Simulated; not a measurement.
# Charge state +2 of Sc_i (4-fold void) in ScF3 (Pm-3m), part 2 of 2

One charge state (+2) of a self-interstitial in ScF3 (Pm-3m), run in a cell of 48 host atoms with 1 Sc put in.

Plane-wave PAW DFT, LDA; relaxation and single points of a defect supercell at fixed charge in a uniform background.

So far: The starting structure; Geometry, LDA.

### Step 3. Single point

Level of this step: plane-wave PAW DFT, LDA; single point of a charged defect supercell on the structure relaxed with LDA.

This run also reports how far each state near the gap is spread, and the spin density at the nuclei.

qp2_M1.point/input.yaml

```yaml
crystal:
  checkpoint: "../qp2_M1.relax.run"
  host: checkpoint
total_charge: 2
basis:
  ecutwfc: 420
  xc_grid: 2
hamiltonian:
  xc: lda
kpoints:
  mp_grid: { grid: [1, 1, 1], shift: [0.25, 0.25, 0.25] }
magnetization:
  spin_polarized: true
  initial_magnetization: 1
  spin_locking: { lock_magnetization: hard }
scf:
  occupations: { method: fixed }
  max_iter: 100
output:
  forces: true
  eigenvalues: true
  charged_corrections:
    epsilon: 2.28
    static_epsilon: 7.95
    defect_position: [0.250965, 0.749035, 0.374517]
  eigenstates: { localisation: true }
  populations: true
  efg: {}
checkpoint:
  write: "../qp2_M1.point.run"
  compress: false
  write_wavefunctions: false
  write_every: 100000
```

Command:

```sh
$ dft run input.yaml --threads 4 --pin off --max-ram 6594MiB --backend cpu --events-out ev --progress --plain --runs-dir out
```

Numbers of over 12 decimals in the logs are rounded to 6 here.

The program printed:

```text
[...]
crystal.checkpoint: the structure is that of <dir>, a `relax` run, at its step 15: its result, under lda at a charge of 2 e; 49 atoms read, 1 with a starting moment; this run starts in the magnetic order that was found there; [...]
[...]
Crystal: 49 atoms, lattice volume = 752.610 Å³
Basis set: ecut = 420 eV, 14745 PW (Γ), exchange–correlation on 120×120×160 points (8 copies of the dense FFT grid, shifted against one another)
Bands: 246, of which v1, the nominal top of the filled ones, is band 197 counted from 1 (196 counted from 0)
Symmetry: 1 space group operations
[...]
k-points: 1
[...]
Starting moments: Σ|m| = 1 μB on 1 of 49 sites
[...]
SCF iter   1: F=—  HF=-55862.980303 eV  |F-HF|=—  |Δ(HF+E_count)|=         —  Δρ=6.04e-2 (↑6.04e-2 ↓5.90e-2)  dr2=1.34e2  dr2_m=1.96e-1  M=1.000 μB ∫|m|=1.241 μB  β_m=0.30  ethr=3.10e-3  ⟨swp⟩=5.0  Hψ=1523  notcnv=0  defer=90
[...]
SCF iter  21: F=-55833.436782 eV  HF=-55833.436782 eV  |F-HF|=1.30e-9  |Δ(HF+E_count)|=   1.00e-9  Δρ=3.75e-7 (↑3.75e-7 ↓1.57e-7)  dr2=3.21e-9  dr2_m=2.03e-10  M=1.000 μB ∫|m|=1.056 μB  ethr=3.98e-12  ⟨swp⟩=2.0  Hψ=893  notcnv=0
SCF 1 converged in 21 iterations: F = -55833.436782 eV  dr2 = 3.21e-9
[...]
SCF converged after 21 iterations
Stability checked in part: among states of this total moment the steps that led to this state did not find it unstable. No probe was made; neither looks for a lower state of another moment (fixed_total_moment; see scf.lower_state_search)
Magnetization: 1.0000 μB (197.0000 up, 196.0000 down)
Absolute magnetization: 1.0540 μB (∫|ρ↑−ρ↓|, with the PAW one-centre terms)
[...]
Per-site moments (μB) at R_I (Å): [(0.00206661, 0.818797), (0.00768065, 0.811112), (0.048572, 0.799680), [... 46 left out ...]
Free energy (F): -55833.436782 eV
[...]
Internal energy: -55833.436782 eV  (E = F + TS)
E sigma→0 (E₀):  -55833.436782 eV
Fermi energy:    6.483110 (↑ 6.483110, ↓ 0.162587) eV
[...]
--- Forces (eV/Å), atoms counted from 1 ---
  atom   1  Sc     0.00308598    -0.00099245     0.00913602
  atom   2  Sc     0.00872020    -0.00027394     0.00428094
  atom   3  Sc    -0.00431187    -0.00414466     0.00156469
  [... 2 atoms left out ...]
  atom   6  Sc    -0.00177246     0.00468424    -0.00203093
  [... 2 atoms left out ...]
  atom   9  F     -0.00172497    -0.00366104     0.00138484
  [... 1 atom left out ...]
  atom  11  F      0.00027733     0.00241826    -0.00247375
  [... 2 atoms left out ...]
  atom  14  F     -0.00165015    -0.00657027     0.00361430
  [... 5 atoms left out ...]
  atom  20  F      0.00337677     0.00135759    -0.00239167
  atom  21  F      0.01065678    -0.00128025    -0.00146204
  [... 17 atoms left out ...]
  atom  39  F     -0.00364862    -0.00313949     0.00089067
  [... 1 atom left out ...]
  atom  41  F     -0.00063093    -0.00289264     0.00135451
  [... 7 atoms left out ...]
  atom  49  Sc    -0.01372633    -0.00326301     0.00242282
  max |Σ_I F_I| component: 4.94e-6 eV/Å
--- PAW observables at the nuclei: V_zz in 10²¹ V/m², potentials from the cell's mean, atoms counted from 1 ---
  [... 4 lines on atoms farther from the defect left out ...]
  atom   3  Sc V_zz =    -1.594171   η = 0.4432   by run symmetry: allowed
            electrostatic potential = -2363.037358 V   contact ρ = 48234.138301 e/Å³   contact ρ_s (e/Å³): all electrons -0.055309, valence +0.041403
  [... 4 lines on atoms farther from the defect left out ...]
  atom   6  Sc V_zz =    -1.668915   η = 0.7793   by run symmetry: allowed
[...]
atom   9  F  V_zz =    -5.538521   η = 0.5644   by run symmetry: allowed
[...]
atom  11  F  V_zz =    -5.540351   η = 0.5766   by run symmetry: allowed
[...]
atom  14  F  V_zz =    -5.462472   η = 0.2560   by run symmetry: allowed
[...]
atom  20  F  V_zz =    -5.413310   η = 0.6289   by run symmetry: allowed
[...]
atom  21  F  V_zz =    -5.601496   η = 0.6002   by run symmetry: allowed
[...]
atom  39  F  V_zz =    -5.450720   η = 0.3269   by run symmetry: allowed
[...]
atom  41  F  V_zz =    -5.479273   η = 0.3330   by run symmetry: allowed
[...]
atom  49  Sc V_zz =    -1.835584   η = 0.6340   by run symmetry: allowed
[...]
--- Charged-cell corrections in eV (Makov–Payne, q = +2.000 e, ε = 2.280 of the electrons, 7.950 with the ions) ---
[...]
E_corr1          = +3.917605  (monopole, q²α_M/2εL)
  F Makov-Payne    = n/a  (the rows are of the electrons' constant alone; dft place-levels tells what screens the charge)
[...]
--- Band table (eV) ---
[...]
--- Löwdin populations: 49 sites ---
  site symbol       q [e]    m [muB]
     0     Sc      9.5771     0.0038
     1     Sc      9.5835     0.0131
     2     Sc      9.6062     0.0811
  [... 2 atoms left out ...]
     5     Sc      9.6059     0.0871
  [... 2 atoms left out ...]
     8      F      7.4270    -0.0016
  [... 1 atom left out ...]
    10      F      7.4284    -0.0017
  [... 2 atoms left out ...]
    13      F      7.4617    -0.0009
  [... 5 atoms left out ...]
    19      F      7.4255    -0.0019
    20      F      7.4218    -0.0021
  [... 17 atoms left out ...]
    38      F      7.4619    -0.0000
  [... 1 atom left out ...]
    40      F      7.4613    -0.0005
  [... 7 atoms left out ...]
    48     Sc      9.8012     0.6625
  spilling = 0.002267 (of n_electrons = 393.000000)
```

Run time: 52 s. Hardware: 4 threads of Arm Neoverse V2, shared host; peak memory 2 GiB; 3.4 min of CPU time.

From eigenstates.tsv, first k-point; energies on the run's zero. The participation number counts the atoms that a state is spread over, of 49; bands count from 0.

```tsv
spin	band	energy (eV)	occupation	participation	largest share on	share
down	190	-0.080	1.00	20.1	F44	0.08
down	191	-0.060	1.00	17.2	F37	0.12
down	192	-0.032	1.00	15.2	F37	0.12
down	193	-0.018	1.00	14.5	F40	0.14
down	194	0.036	1.00	9.6	F22	0.23
down	195	0.163	1.00	10.3	F45	0.15
down	196	6.564	0.00	14.4	Sc25	0.15
down	197	6.605	0.00	11.3	Sc25	0.18
down	198	6.633	0.00	14.0	Sc25	0.16
down	199	6.668	0.00	14.1	Sc5	0.14
down	200	6.713	0.00	15.3	Sc5	0.14
up	191	-0.062	1.00	16.7	F37	0.12
up	192	-0.034	1.00	15.2	F37	0.12
up	193	-0.020	1.00	14.5	F40	0.13
up	194	0.035	1.00	9.5	F22	0.23
up	195	0.162	1.00	10.2	F45	0.15
up	196	6.483	1.00	3.2	Sc49	0.55
up	197	6.542	0.00	14.9	Sc25	0.15
up	198	6.555	0.00	11.4	Sc25	0.17
up	199	6.608	0.00	13.5	Sc25	0.17
up	200	6.646	0.00	13.3	Sc5	0.15
up	201	6.697	0.00	16.6	Sc5	0.11
```

Under LDA at one point at (¼, ¼, ¼), the highest filled state is spin up, spread over 3 of 49 atoms, and the lowest empty one, 0.06 eV above it, is spin up, spread over 15 of 49 atoms.

Löwdin populations of the atoms near the centre, and their excess over far atoms of the same element, which can also hold differences between inequivalent host sites (the log counts sites from 0):

```tsv
atom	distance from the centre (Å)	electrons	excess
Sc49	1.26	9.801	0.214
F20	1.76	7.426	0.008
F21	1.77	7.422	0.004
F11	1.78	7.428	0.011
F9	1.79	7.427	0.009
Sc6	2.88	9.606	0.019
F14	2.89	7.462	0.044
Sc3	2.90	9.606	0.019
```

The largest moments in the atoms' spheres: Sc49 0.41, Sc6 0.05, Sc3 0.05, Sc25 0.02, Sc28 0.02, Sc5 0.01 μB.

Contact couplings A = (2/3) μ0 ge μB gN μN ρs / (2S h), for each element's most abundant magnetic isotope:

```tsv
atom	isotope	distance from the centre (Å)	contact spin density (e/Å³)	A (MHz)
F44	19F	4.55	0.0807	50.3
F43	19F	4.53	0.0720	44.9
F34	19F	4.58	0.0663	41.4
F32	19F	4.57	0.0655	40.8
Sc49	45Sc	1.26	0.212	34.1
F39	19F	2.91	-0.0182	-11.3
F41	19F	2.90	-0.0175	-10.9
Sc3	45Sc	2.90	-0.0553	-8.9
Sc6	45Sc	2.88	-0.0527	-8.5
F20	19F	1.76	-0.0124	-7.8
```

### Step 4. What came out

```yaml
charge: +2
total_moment: 1.00 μB, locked in the input
energy_gained_in_the_first_finished_relaxation_of_this_state_as_set_up: 4.81 eV, from the start as set up
largest_displacement_from_the_places_given_at_the_start: 1.27 Å
neighbours_of_sc49: F 2.19, F 2.20, F 2.20, F 2.21, F 2.27, F 2.27, F 2.28, F 2.30 Å
highest_filled_state_at_the_first_k_point: spin up, spread over 3 of 49 atoms
lowest_empty_state_at_the_first_k_point: 0.06 eV above it, spin up, spread over 15 of 49 atoms
largest_contact_hyperfine_coupling: 50 MHz (19F, F44)
```

**Reading.** At charge +2 the cell relaxes by 4.81 eV from its start (a figure that depends in part on that start) in its first finished relaxation; after the last one (LDA) atoms stand up to 1.27 Å from the places given at the start; at the first k-point the highest filled state is spread over 3 of 49 atoms and the lowest empty one lies 0.06 eV above it. The energy fell by 4.806 eV from the randomly displaced start; against the sites as typed, Sc49 ends farthest off, by 1.27 Å, once the mean shift is taken out. Sc49 ends 1.26 Å from where it was put, so the defect's name tells the start alone. Keep in mind: one k-point off the zone centre stands for the whole zone; the images are only 8.9 Å apart; LDA makes the gap too small and tends to spread out bound carriers.

[Logs are printed without paths, hosts, clocks, repeated set-up lines and the standing remarks that a program may print on its own settings, such as how far it seeks lower states.]

[Hosts, paths, dates, database ids (printed as entryN), source tags and the programs' standing remarks are cut or masked in the printed files.]

[A defect's name tells the site on which it was built; relaxed atoms can leave that site.]

[For some hosts the program warned that the k-mesh of the response run may be too coarse for force constants and the static dielectric constant; such warnings are not shown here.]
